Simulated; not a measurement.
## Angle-resolved view of the (110) face of bcc K (4-atom slab)

How far below the vacuum do the levels of the (110) face of bcc K (4-atom slab) lie, and where along the normal do they sit?

Calculated with an electronic-structure code; DFT, PBE, plane-wave PAW, default files, scalar-relativistic.

Report form: the programs' logs are mostly left out.

The database entry behind the starting cell lists a temperature near 5 K, so it need not match the best structure at ambient conditions.

## Step 1: The starting structure

Symmetry: Im-3m, No. 229, cubic system. The conventional cell has a = 5.225 Å, b = 5.225 Å, c = 5.225 Å, α = 90.00°, β = 90.00°, γ = 90.00°. K has 8 K at 4.52 Å nearest.

## Step 2: The crystal that the slab is cut from

The crystal itself, as given and without relaxation, is the reference for what the surface changes.

Input file input.yaml:

```yaml
crystal:
  lattice:
    - [-2.6125, 2.6125, 2.6125]
    - [2.6125, -2.6125, 2.6125]
    - [2.6125, 2.6125, -2.6125]
  atoms:
    - { symbol: K, position: [0.0, 0.0, 0.0] }
kpoints:
  mp_grid: { grid: [12, 12, 12] }
scf:
  occupations: { method: fermi_dirac, width: 0.05 }
  n_extra_bands: 12
hamiltonian:
  xc: pbe
  pseudopotentials: { kind: paw }
output:
  forces: true
  stress: true
  efg: { contact_densities: true }
  dos:
    projected: true
    de: 0.05
    e_range: [-30, 12]
    nscf_kmesh: { grid: [16, 16, 16] }
```

Started as:

```
> dft run input.yaml --threads 2 --pin off --max-ram 4096MiB --backend cpu --events-out ev --progress --plain --runs-dir out
```

Elapsed: 4.4 s, on 2 threads of Arm Neoverse V1, shared host; peak memory 0.36 GiB.

Numbers from this step:

```yaml
free_energy: -1537.7855 eV
energy_at_zero_smearing: -1537.7819 eV
smearing_term_ts: 0.007279 eV
fermi_energy: 1.877 eV
symmetry_operations: 48
pressure: 0.1299 GPa
zero_of_energy: Fermi level
share_of_occupied_states_in_no_projected_shell: 0.0043 of the occupied states in the window
dos_at_the_fermi_level: 0.7668 states/eV/cell
```

The DOS has structure finer than the step of the table below, so its rows give means over 2 eV, whole bins alone (the curve runs from -17.1 to 10.9 eV). Peaks (eV: height): total -15.6: 46.5, 6.6: 6.96; K 4s -15.6: 0.120, 0.4: 0.788, 6.6: 0.106; K 4p* 5.6: 4.95, 6.6: 6.86, 7.3: 3.62, 9.7: 3.98; K 3p -15.6: 46.4.

* holds the states left over by the projection beside any projected weight of its own. DOS against E, zero at the Fermi level; means over each step; values in states/eV/cell:

```tsv
E (eV)	total	K 4s	K 4p*	K 3p
-16	3.00	0.00616	0	2.99
-14	0	0	0	0
-12	0	0	0	0
-10	0	0	0	0
-8	0	0	0	0
-6	0	0	0	0
-4	0	0	0	0
-2	0.183	0.180	0.00296	0
0	0.784	0.600	0.185	0
2	1.40	0.117	1.28	0
4	1.93	0.0479	1.88	0
6	2.94	0.0284	2.91	0
8	1.80	0.00468	1.80	0
```

Recipe: projected DOS times atomic cross section and asymmetry factor (unpolarised light, 60° from the beam), occupied states only, Fermi edge at 77 K, a Lorentzian width of 0.05 eV growing by 0.03 eV per eV of binding energy, and a resolution of 0.3 eV. Curves are cut 10 eV under the photon energy, above any shell that the free atom's threshold puts out of reach, or at the lower edge of the window: 11.2 eV at 21.2 eV, 17.1 eV at 60 eV, 17.1 eV at 600 eV, 17.1 eV at 1486.7 eV and 17.1 eV at 8047.8 eV. Matrix elements of the solid and inelastic losses aren't modelled, nor non-dipole terms, which matter above 3 keV.

Share of each shell in the spectrum's area (%), by photon energy:

```tsv
shell	21.2 eV	60 eV	600 eV	1486.7 eV	8047.8 eV
K 4s	98.6	1.8	1.0	1.8	7.7
K 3p	0.0	98.2	99.0	98.2	92.2
```

At the Fermi level the DOS is 0.77 states/eV a cell, and on the broadened curves K 4s holds 89 % of the total there.

## Step 3: Relaxing the atoms

System of this step: K. The cell holds 4 atoms: 4 K. Its edges and angles: a = 4.525 Å, b = 7.389 Å, c = 24.084 Å, α = 90.0°, β = 90.0°, γ = 144.7°. It derives from K. How the cell was made: stoichiometric; both faces alike. Regions: L1, 1 atom (1 K); L2, 1 atom (1 K); L3, 1 atom (1 K); rest, 1 atom (1 K). Vacuum lies along c.

Levels and vacuum steps follow bond lengths, so the atoms are relaxed first. 2 atoms are held to stand for the bulk.

Input file input.yaml:

```yaml
crystal:
  lattice:
    - [4.5249827348, 0.0, 0.0]
    - [-6.033310313, 4.2661946353, 0.0]
    - [0.0, 0.0, 24.0838987951]
  atoms:
    - { symbol: K, position: [1.0, 1.0, 0.730110143] }
    - { symbol: K, position: [1.0, 0.5, 0.576703381] }
    - { symbol: K, position: [1.0, 1.0, 0.423296619] }
    - { symbol: K, position: [1.0, 0.5, 0.269889857] }
kpoints:
  mp_grid: { grid: [12, 12, 1] }
scf:
  occupations: { method: fermi_dirac, width: 0.05 }
  n_extra_bands: 8
hamiltonian:
  xc: pbe
  pseudopotentials: { kind: paw }
output:
  forces: true
  write_potential: true
  volumetric_format: []
relax:
  f_tol: 0.03
  max_steps: 45
  constraints: [{ sites: [1, 2] }]
```

The job ended after 21 s (2 threads; peak memory 0.85 GiB; 42 s of CPU time).

Hardly anything moved in the relaxation; the energy changed by under 0.2 meV an atom.

Numbers from this step:

```
free energy               : -6150.8854 eV
energy at zero smearing   : -6150.8719 eV
smearing term TS          : 0.02713 eV
Fermi energy              : 0.2958 eV
symmetry operations       : 8
work function, upper face : 2.404 eV
work function, lower face : 2.404 eV
```

## Step 4: Bands by layer

This is the main run. States are solved along the surface zone's path and weighed by where they lie along the normal, since photoemission sees the top layers.

Input file input.yaml:

```yaml
crystal:
  lattice:
    - [4.5249827348, 0.0, 0.0]
    - [-6.033310313, 4.2661946354, 0.0]
    - [0.0, 0.0, 24.0838987951]
  atoms:
    - { symbol: K, position: [1.0, 1.0, 0.730110143] }
    - { symbol: K, position: [1.0, 0.5, 0.576703381] }
    - { symbol: K, position: [1.0, 1.0, 0.423296619] }
    - { symbol: K, position: [1.0, 0.5, 0.269889857] }
kpoints:
  mp_grid: { grid: [14, 14, 1] }
scf:
  occupations: { method: fermi_dirac, width: 0.05 }
  n_extra_bands: 8
hamiltonian:
  xc: pbe
  pseudopotentials: { kind: paw }
output:
  forces: true
  write_potential: true
  volumetric_format: []
  efg: { contact_densities: true }
  dos:
    projected: true
    de: 0.05
    e_range: [-30, 12]
    method: { smearing: { sigma: 0.15, scheme: gaussian } }
  eigenstates:
    kpoints:
      - [0.5, 0.0, 0.0]
      - [0.45833333, 0.0, 0.0]
      - [0.41666667, 0.0, 0.0]
      - [0.375, 0.0, 0.0]
      - [0.33333333, 0.0, 0.0]
      - [0.29166667, 0.0, 0.0]
      # [... 32 more points ...]
      - [0.05, 0.05, 0.0]
      - [0.025, 0.025, 0.0]
    e_range: [-8.0, 4.0]
    unfold:
      supercell_matrix: [[1, 0, 0], [0, 1, 0], [0, 0, 1]]
      layers:
        axis: 3
        edges: [0.103804, 0.346593, 0.461648, 0.538352, 0.653407, 0.896196]
```

Run time: 30 s. Hardware: 2 threads; peak memory 0.95 GiB; 60 s of CPU time.

This step gave:

| Quantity | Value |
| --- | --- |
| free energy | -6150.8853 eV |
| energy at zero smearing | -6150.8718 eV |
| smearing term TS | 0.02707 eV |
| Fermi energy | 0.3012 eV |
| share of occupied states in no projected shell | 0.0047 of the occupied states in the window |
| DOS at the Fermi level | 3.325 states/eV/cell |
| work function, upper face | 2.397 eV |
| work function, lower face | 2.397 eV |

A(k,E), total over k along the path and E. Zero: Fermi level.

Ten even steps from '_' (0.01 eV⁻¹) to '@' (5.93 eV⁻¹), each cell a mean:
```
++==**@@**----------====++++++++--==%%**++++----------====++
##@@@@**--::::--::::==**--++**==----++++**++::::--::::::**==
%%%%##--::::::::::::::++++++==----::--**++::::::::::::::==++
--::----::..........::==**++--....::--++==::::........::::**
______--::::::..::::::--++==::::::::--::--::::::....::..::++
______::::::..::..::::--__::--------::__::--::..::....::--..
________--::::::::::--..____..::::..______--::::::::::::::__
________..--::::::--::____________________..--::::::::--____
__________..------::________________________..--------______
____________..::..______________________________::..________
____________________________________________________________
____________________________________________________________
____________________________________________________________
____________________________________________________________
____________________________________________________________
____________________________________________________________
____________________________________________________________
____________________________________________________________
____________________________________________________________
____________________________________________________________
____________________________________________________________
____________________________________________________________
```
Columns: k along the path (Å⁻¹) from 0 to 4.53 (not evenly spaced); rows upwards: E (eV) from -7.7 to 1.92.

A(k,E), top over k along the path and E. Zero: Fermi level.

Values in eV⁻¹, 12 rows by 16 columns, each cell a mean:
```
1.11 1.21 0.70 0.46 0.47 0.67 0.95 1.00 0.64 0.83 1.07 0.81 0.46 0.47 0.54 0.94
0.93 0.74 0.44 0.39 0.39 0.47 0.97 0.79 0.43 0.49 0.90 0.50 0.39 0.40 0.42 0.84
0.09 0.26 0.44 0.32 0.32 0.42 0.60 0.57 0.53 0.53 0.36 0.47 0.34 0.31 0.37 0.57
0.03 0.05 0.42 0.41 0.41 0.48 0.10 0.15 0.33 0.17 0.05 0.38 0.44 0.39 0.49 0.19
0.01 0.02 0.13 0.47 0.48 0.17 0.02 0.03 0.03 0.02 0.02 0.08 0.43 0.49 0.28 0.03
0.01 0.01 0.02 0.08 0.09 0.02 0.01 0.01 0.01 0.01 0.01 0.02 0.06 0.11 0.03 0.01
0.01 0.01 0.01 0.02 0.02 0.01 0.01 0.01 0.01 0.01 0.01 0.01 0.02 0.02 0.01 0.01
0.00 0.00 0.01 0.01 0.01 0.01 0.01 0.01 0.01 0.00 0.00 0.01 0.01 0.01 0.01 0.01
0.00 0.00 0.00 0.01 0.01 0.00 0.00 0.00 0.00 0.00 0.00 0.00 0.01 0.01 0.00 0.00
0.00 0.00 0.00 0.00 0.00 0.00 0.00 0.00 0.00 0.00 0.00 0.00 0.00 0.00 0.00 0.00
0.00 0.00 0.00 0.00 0.00 0.00 0.00 0.00 0.00 0.00 0.00 0.00 0.00 0.00 0.00 0.00
0.00 0.00 0.00 0.00 0.00 0.00 0.00 0.00 0.00 0.00 0.00 0.00 0.00 0.00 0.00 0.00
```
Columns: k along the path (Å⁻¹) from 0 to 4.53 (not evenly spaced); rows upwards: E (eV) from -7.7 to 1.92.

A(k,E), middle over k along the path and E. Zero: Fermi level.

Values in eV⁻¹, 12 rows by 16 columns, each cell a mean:
```
0.55 0.67 0.29 0.11 0.11 0.26 0.28 0.37 0.27 0.33 0.42 0.33 0.12 0.12 0.18 0.33
0.52 0.45 0.13 0.14 0.14 0.16 0.45 0.38 0.10 0.21 0.48 0.18 0.14 0.14 0.13 0.38
0.06 0.15 0.19 0.06 0.06 0.17 0.38 0.28 0.24 0.23 0.25 0.21 0.07 0.06 0.12 0.32
0.01 0.04 0.20 0.20 0.20 0.21 0.07 0.13 0.23 0.15 0.03 0.19 0.20 0.20 0.20 0.13
0.01 0.01 0.10 0.20 0.20 0.12 0.01 0.01 0.02 0.01 0.01 0.07 0.21 0.18 0.18 0.02
0.00 0.01 0.01 0.07 0.07 0.01 0.01 0.01 0.01 0.01 0.01 0.01 0.05 0.09 0.02 0.01
0.00 0.00 0.00 0.01 0.01 0.01 0.00 0.00 0.00 0.00 0.00 0.00 0.01 0.01 0.01 0.00
0.00 0.00 0.00 0.00 0.00 0.00 0.00 0.00 0.00 0.00 0.00 0.00 0.00 0.00 0.00 0.00
0.00 0.00 0.00 0.00 0.00 0.00 0.00 0.00 0.00 0.00 0.00 0.00 0.00 0.00 0.00 0.00
0.00 0.00 0.00 0.00 0.00 0.00 0.00 0.00 0.00 0.00 0.00 0.00 0.00 0.00 0.00 0.00
0.00 0.00 0.00 0.00 0.00 0.00 0.00 0.00 0.00 0.00 0.00 0.00 0.00 0.00 0.00 0.00
0.00 0.00 0.00 0.00 0.00 0.00 0.00 0.00 0.00 0.00 0.00 0.00 0.00 0.00 0.00 0.00
```
Columns: k along the path (Å⁻¹) from 0 to 4.53 (not evenly spaced); rows upwards: E (eV) from -7.7 to 1.92.

Peaks of A(k,E) at the labelled points: for each region the eleven nearest the zero at most, each over 6 % of that point's highest, and the highest may be left out; weight and spread sum the levels within three half widths or 0.3 eV, so near peaks share levels. Peaks of the spectral function, the first 40 of 58 rows:

```tsv
point	weight on	E (eV)	A (1/eV)	weight near the peak	rms spread of levels (eV)
(½,0)	total	0.94	6.085	5	0.245
(½,0)	total	1.38	5.204	5	0.271
(½,0)	total	2.02	4.658	3	0.184
(½,0)	top	0.96	1.673	1.122	0.217
(½,0)	top	1.4	1.405	0.997	0.24
(½,0)	top	2.02	1.805	0.99	0.145
(½,0)	middle	0.74	0.73	0.444	0.105
(½,0)	middle	1.34	0.958	0.558	0.145
Γ	total	-2.06	2.504	2	0.187
Γ	total	-1.7	2.584	2	0.187
Γ	total	-1.08	2.394	1	0
Γ	total	-0.28	2.334	1	0
Γ	total	0.62	2.364	1	0
Γ	total	1.3	2.478	1	0
Γ	total	1.82	2.449	1	0
Γ	top	-2.04	0.449	0.492	0.172
Γ	top	-1.7	0.817	0.492	0.172
Γ	top	-1.08	0.758	0.322	0
Γ	top	-0.28	0.597	0.252	0
Γ	top	0.62	0.721	0.309	0
Γ	top	1.3	0.782	0.33	0
Γ	top	1.8	0.468	0.177	0
Γ	middle	-2.06	0.457	0.217	0.067
Γ	middle	-1.08	0.424	0.193	0
Γ	middle	-0.28	0.086	0.028	0
Γ	middle	0.62	0.273	0.122	0
Γ	middle	1.3	0.104	0.033	0
Γ	middle	1.82	0.214	0.092	0
(0,½)	total	0.08	5.284	4	0.152
(0,½)	total	0.36	5.456	4	0.152
(0,½)	total	0.94	4.924	2	0
(0,½)	total	1.62	4.919	2	0
(0,½)	top	0.38	1.575	0.921	0.141
(0,½)	top	0.94	1.49	0.61	0
(0,½)	top	1.62	1.601	0.661	0
(0,½)	middle	0.08	0.985	0.466	0.062
(0,½)	middle	0.94	0.979	0.441	0
(0,½)	middle	1.62	0.228	0.064	0
(½,½)	total	0.08	5.284	4	0.152
(½,½)	total	0.36	5.456	4	0.152
```

The DOS has structure finer than the step of the table below, so its rows give means over 0.5 eV, whole bins alone (the curve runs from -17.8 to 1.73 eV). Peaks (eV: height): total -15.68: 56.4; K 4s -0.07: 3.17; K 4p* 1.62: 6.56; K 3p -15.68: 56.3.

* holds the states left over by the projection beside any projected weight of its own. The DOS by E, zero at the Fermi level; means over each step; values in states/eV/cell:

```tsv
E (eV)	total	K 4s	K 4p*	K 3p
-16.5	0.00257	4.7e-6	0	0.00256
-16.0	16.7	0.0289	0	16.7
-15.5	31.2	0.0559	0	31.1
-15.0	0.0851	1.2e-4	0	0.0850
-14.5	0	0	0	0
-14.0	0	0	0	0
-13.5	0	0	0	0
-13.0	0	0	0	0
-12.5	0	0	0	0
-12.0	0	0	0	0
-11.5	0	0	0	0
-11.0	0	0	0	0
-10.5	0	0	0	0
-10.0	0	0	0	0
-9.5	0	0	0	0
-9.0	0	0	0	0
-8.5	0	0	0	0
-8.0	0	0	0	0
-7.5	0	0	0	0
-7.0	0	0	0	0
-6.5	0	0	0	0
-6.0	0	0	0	0
-5.5	0	0	0	0
-5.0	0	0	0	0
-4.5	0	0	0	0
-4.0	0	0	0	0
-3.5	0	0	0	0
-3.0	0	0	0	0
-2.5	0.00586	0.00581	4.7e-5	0
-2.0	0.484	0.479	0.00504	0
-1.5	1.36	1.34	0.0218	0
-1.0	2.00	1.95	0.0491	0
-0.5	2.49	2.38	0.114	0
0.0	3.30	2.95	0.349	0
0.5	3.95	2.67	1.29	0
1.0	5.37	1.48	3.90	0
```

Sums over each group's atoms; a table of it gives point samples, which can step over narrow peaks. DOS of the group against E, zero at the Fermi level; 7 of 8 lines; values in states/eV:

```tsv
E (eV)	layer 1: K 4s	other layers: K 4s	layer 2: K 4s	layer 3: K 4s	layer 1: K 3p	layer 2: K 3p	layer 3: K 3p
-17	0	0	0	0	0	0	0
-16	0.00663	0.00663	0.00494	0.00494	10.2	0.374	0.374
-15	1.9e-6	1.9e-6	4.7e-6	4.7e-6	0	0	0
-14	0	0	0	0	0	0	0
-13	0	0	0	0	0	0	0
-12	0	0	0	0	0	0	0
-11	0	0	0	0	0	0	0
-10	0	0	0	0	0	0	0
-9	0	0	0	0	0	0	0
-8	0	0	0	0	0	0	0
-7	0	0	0	0	0	0	0
-6	0	0	0	0	0	0	0
-5	0	0	0	0	0	0	0
-4	0	0	0	0	0	0	0
-3	0	0	0	0	0	0	0
-2	0.0683	0.0683	0.173	0.173	0	0	0
-1	0.536	0.536	0.470	0.470	0	0	0
0	0.716	0.716	0.761	0.761	0	0	0
1	0.356	0.356	0.369	0.369	0	0	0
```

Simulated valence spectra by photon energy, shown to 13 eV, since a deeper line would dwarf them at some energies; the 100 % can be that line's tail at the edge; this run's widths, added to any smearing of the DOS itself: Gaussian 0.15 eV, Lorentzian 0.2 eV. Intensity against binding energy, zero at the Fermi level; values in % of the maximum within 13 eV:

```tsv
binding energy (eV)	21.2 eV	100 eV	150 eV	1486.7 eV	8047.8 eV
-1.0	2.20	4.59	4.70	3.39	2.52
-0.5	5.85	8.27	8.21	7.06	6.17
0.0	62.2	62.9	60.1	62.6	62.1
0.5	95.5	95.8	90.9	95.8	96.0
1.0	81.1	81.6	77.5	82.0	82.3
1.5	55.1	55.8	53.5	56.7	56.6
2.0	22.2	24.0	23.6	24.3	23.5
2.5	3.36	7.09	7.31	5.31	3.95
3.0	1.44	5.62	5.94	3.53	2.02
3.5	0.860	5.43	5.81	3.13	1.47
4.0	0.582	5.56	5.99	3.05	1.24
4.5	0.422	5.87	6.35	3.12	1.13
5.0	0.322	6.29	6.83	3.27	1.10
5.5	0.254	6.83	7.42	3.50	1.11
6.0	0.206	7.48	8.14	3.80	1.15
6.5	0.170	8.26	9.00	4.17	1.22
7.0	0.143	9.19	10.0	4.61	1.32
7.5	0.122	10.3	11.2	5.16	1.44
8.0	0.105	11.7	12.7	5.82	1.60
8.5	0.0918	13.3	14.5	6.63	1.81
9.0	0.0808	15.4	16.8	7.63	2.06
9.5	0.0717	17.9	19.6	8.90	2.39
10.0	0.0640	21.2	23.1	10.5	2.80
10.5	0.0575	25.4	27.8	12.6	3.35
11.0	0.0520	31.1	34.0	15.5	4.09
11.5	-	39.0	42.7	19.4	5.12
12.0	-	50.3	55.0	25.0	6.59
12.5	-	67.3	73.7	33.5	8.82
```

Maxima picked by a test of local sharpness, so broad peaks and shoulders can be missing; peaks within 0.45 eV of a curve's cut are left out. Valence peaks, by row:

```tsv
photon energy (eV)	binding energy (eV)	height (% of the maximum within 13 eV)	main shell	its share (%)
21.2	0.25	100	K 4s	97.17
100	15.7	33676	K 3p	99.99
100	0.25	100	K 4s	93.36
150	15.7	36609	K 3p	99.99
150	0.25	95.05	K 4s	92.73
1487	15.7	16382	K 3p	99.98
1487	0.5	95.88	K 4s	97.37
1487	0.25	100	K 4s	96.98
8048	15.7	4290	K 3p	99.93
8048	0.5	96.12	K 4s	99.31
8048	0.25	100	K 4s	99.2
```

From the Fermi level. Planar mean, electrostatic potential against z:

```tsv
z (Å)	planar mean, electrostatic potential (eV)
0	2.40
1	2.40
2	2.39
3	2.35
4	2.14
5	1.32
6	-2.89
7	-2.69
8	1.66
9	1.10
10	-4.43
11	-0.389
12	1.82
13	0.0490
14	-4.67
15	0.889
16	1.73
17	-2.02
18	-3.48
19	1.19
20	2.11
21	2.34
22	2.39
23	2.40
```

The spectra weight each projected shell by its atomic cross section (Dirac–Hartree–Slater) and angular factor, for unpolarised light with the analyser at 45° from the beam. Broadening, on top of any smearing of the DOS itself: a Gaussian of 0.15 eV and a Lorentzian of 0.2 eV plus 0 times the binding energy (full widths), Fermi edge at 300 K. Each atom is damped by exp[−depth/(λ cos θ)], θ = 0° from the normal, λ from the universal curve. Curves are cut 10 eV under the photon energy, above any shell that the free atom's threshold puts out of reach, or at the lower edge of the window: 11.2 eV at 21.2 eV, 17.8 eV at 100 eV, 17.8 eV at 150 eV, 17.8 eV at 1486.7 eV and 17.8 eV at 8047.8 eV. A star in tables and legends marks shells that hold the states left over by the projection (0.5 % of the filled ones), a stand-in for orbitals that the files don't project on. Dipole terms alone, which is rough above 3 keV; no background, satellites or final-state effects.

How the area divides among the shells (%):

```tsv
shell	21.2 eV	100 eV	150 eV	1486.7 eV	8047.8 eV
K 4s	98.3	0.7	0.6	1.6	5.8
K 3p	0.0	99.2	99.3	98.4	94.2
K 4p*	1.7	0.0	0.0	0.0	0.0
```

Regions along c: top from 15.7 to 21.6 Å, middle from 11.1 to 13.0 Å. The middle region lies between layers and holds no atom.

States with weight above 0.08 nearest the zero at (½,0) of the zone, within the window kept, -2.1 to 2.0 eV (levels that the program groups as degenerate share a row):

```tsv
E (eV)	weight, total	weight, top	weight, middle
0.58	1.00	0.15	0.21
0.77	1.00	0.14	0.22
0.95	1.00	0.34	0.01
0.96	1.00	0.29	0.00
1.32	1.00	0.21	0.32
1.42	1.00	0.34	0.12
1.65	1.00	0.16	0.10
2.00	1.00	0.43	0.00
```

States with weight above 0.08 nearest the zero at Γ of the zone, within the window kept, -2.1 to 2.0 eV (levels that the program groups as degenerate share a row):

```tsv
E (eV)	weight, total	weight, top	weight, middle
-2.07	1.00	0.15	0.21
-1.69	1.00	0.34	0.01
-1.07	1.00	0.32	0.19
-0.28	1.00	0.25	0.03
0.63	1.00	0.31	0.12
1.30	1.00	0.33	0.03
1.81	1.00	0.18	0.09
```

States with weight above 0.08 nearest the zero at (0,½) of the zone, within the window kept, -2.1 to 2.0 eV (levels that the program groups as degenerate share a row):

```tsv
E (eV)	weight, total	weight, top	weight, middle
0.07	2.00	0.29	0.45
0.38	2.00	0.63	0.02
0.94	2.00	0.61	0.44
1.61	2.00	0.66	0.06
```

States with weight above 0.08 nearest the zero at (½,½) of the zone, within the window kept, -2.1 to 2.0 eV (levels that the program groups as degenerate share a row):

```tsv
E (eV)	weight, total	weight, top	weight, middle
0.07	2.00	0.29	0.45
0.38	2.00	0.63	0.02
0.94	2.00	0.61	0.44
1.61	2.00	0.66	0.06
```

The largest force component on a free atom is 0.005 eV/Å, so the atoms are at rest for these settings too. At the Fermi level the DOS is 3.33 states/eV a cell, and on the broadened curves K 4s holds 90 % of the total there.

## Step 5: Results

| Item | Value |
| --- | --- |
| work function | 2.40 eV |

The Fermi level of the (110) face of bcc K (4-atom slab) lies 2.40 eV below the vacuum. At 21.2 eV the valence spectrum has its highest listed peak within 10.8 eV at 0.2 eV (K 4s). At 1486.7 eV the valence spectrum has its highest listed peaks within 13 eV at 0.2 eV (K 4s) and 0.5 eV (K 4s), and the deeper K 3p line at 15.7 eV is higher still (without the spin–orbit splitting that a measurement shows). The shell named is the one with most of the intensity, cross sections included, not always the one with most states there. Small or evenly spaced maxima in the DOS and spectra can be ripples of the k-mesh or the slab's few quantum-well levels. The slab's own atoms span 11.1 Å, so bulk bands appear as a few quantum-well levels, and states of the two faces can mix.

[Logs are printed without paths, hosts, clocks, repeated set-up lines and the standing remarks that a program may print on its own settings, such as how far it seeks lower states.]

[Hosts, paths, dates, database ids (printed as entryN), source tags and the programs' standing remarks are cut or masked in the printed files.]

[Maps of the electrostatic potential energy from the program leave out the sawtooth potential of an applied field or a dipole correction, so their vacuum need not be flat; work functions include it.]
